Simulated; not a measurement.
Entries from a set of simulations; values are calculated unless marked as measured.

### Angle-resolved view of monolayer WCu2S4

The cell holds 7 atoms: 4 S, 1 W and 2 Cu. Cell: a = 5.414 Å, b = 5.414 Å, c = 17.580 Å, α = 90.0°, β = 90.0°, γ = 90.0°. It derives from Cu2WS4. How the cell was made: sheets cut from a layered crystal; 1 sheet.; then relaxed. Regions: L1, 2 atoms (2 S); L2, 3 atoms (2 Cu and 1 W); L3, 2 atoms (2 S). Vacuum lies along c.

```xyz
7
Lattice="5.4140 0.0000 0.0000 0.0000 5.4140 0.0000 0.0000 0.0000 17.5795" Properties=species:S:1:pos:R:3
S     4.1173    1.2967   10.0630
S     1.2967    4.1173   10.0630
W     0.0000    0.0000    8.7898
Cu    2.7070    0.0000    8.7898
Cu    0.0000    2.7070    8.7898
S     1.2967    1.2967    7.5166
S     4.1173    4.1173    7.5166
```

* method: DFT, PBEsol, plane-wave PAW, default files, scalar-relativistic
* program: unnamed code
* settings of one run: cutoff 420 eV, 6×6×1 k-mesh, Fermi-Dirac occupations, smearing width 0.02 eV, photon energies (21.2, 40.8, 250, 1486.7, 8047.8) eV, gaussian fwhm 0.1 eV, lorentzian fwhm at zero 0.1 eV, sample temperature 77 K, light linear, analyser angle 10 deg from the beam (unpolarised) or the polarisation (linear), emission gaussian fwhm 0.2 eV, emission angle 30 deg from the normal, DOS method Gaussian, spectral half width 0.08 eV, supercell matrix ([1, 0, 0], [0, 1, 0], [0, 0, 1]), primitive lattice ([5.414009, 0.0, 0.0], [0.0, 5.414009, 0.0], [0.0, 0.0, 17.579534]) Å, paw
* cost: 5 runs, 83 s in all on 4 threads of Intel Xeon Platinum 8488C (Sapphire Rapids), shared host (the runs of this entry)
* notes: The program’s warnings: gradients without spin orbit and xc potential rough in thin density. Spin–orbit coupling is left out, which matters for the heavy atoms here. The affinity uses the Kohn–Sham gap, which is too small, so the true affinity is lower and the true ionisation potential usually higher.
* ionisation potential: 5.73 eV
* electron affinity (Kohn–Sham): 4.14 eV

The valence top of monolayer WCu2S4 lies 5.73 eV below the vacuum and the lowest empty level 4.14 eV. The gap on the path is indirect, from M to Γ.

[Logs are printed without paths, hosts, clocks, repeated set-up lines and the standing remarks that a program may print on its own settings, such as how far it seeks lower states.]

[Hosts, paths, dates, database ids (printed as entryN), source tags and the programs' standing remarks are cut or masked in the printed files.]

[Maps of the electrostatic potential energy from the program leave out the sawtooth potential of an applied field or a dipole correction, so their vacuum need not be flat; work functions include it.]
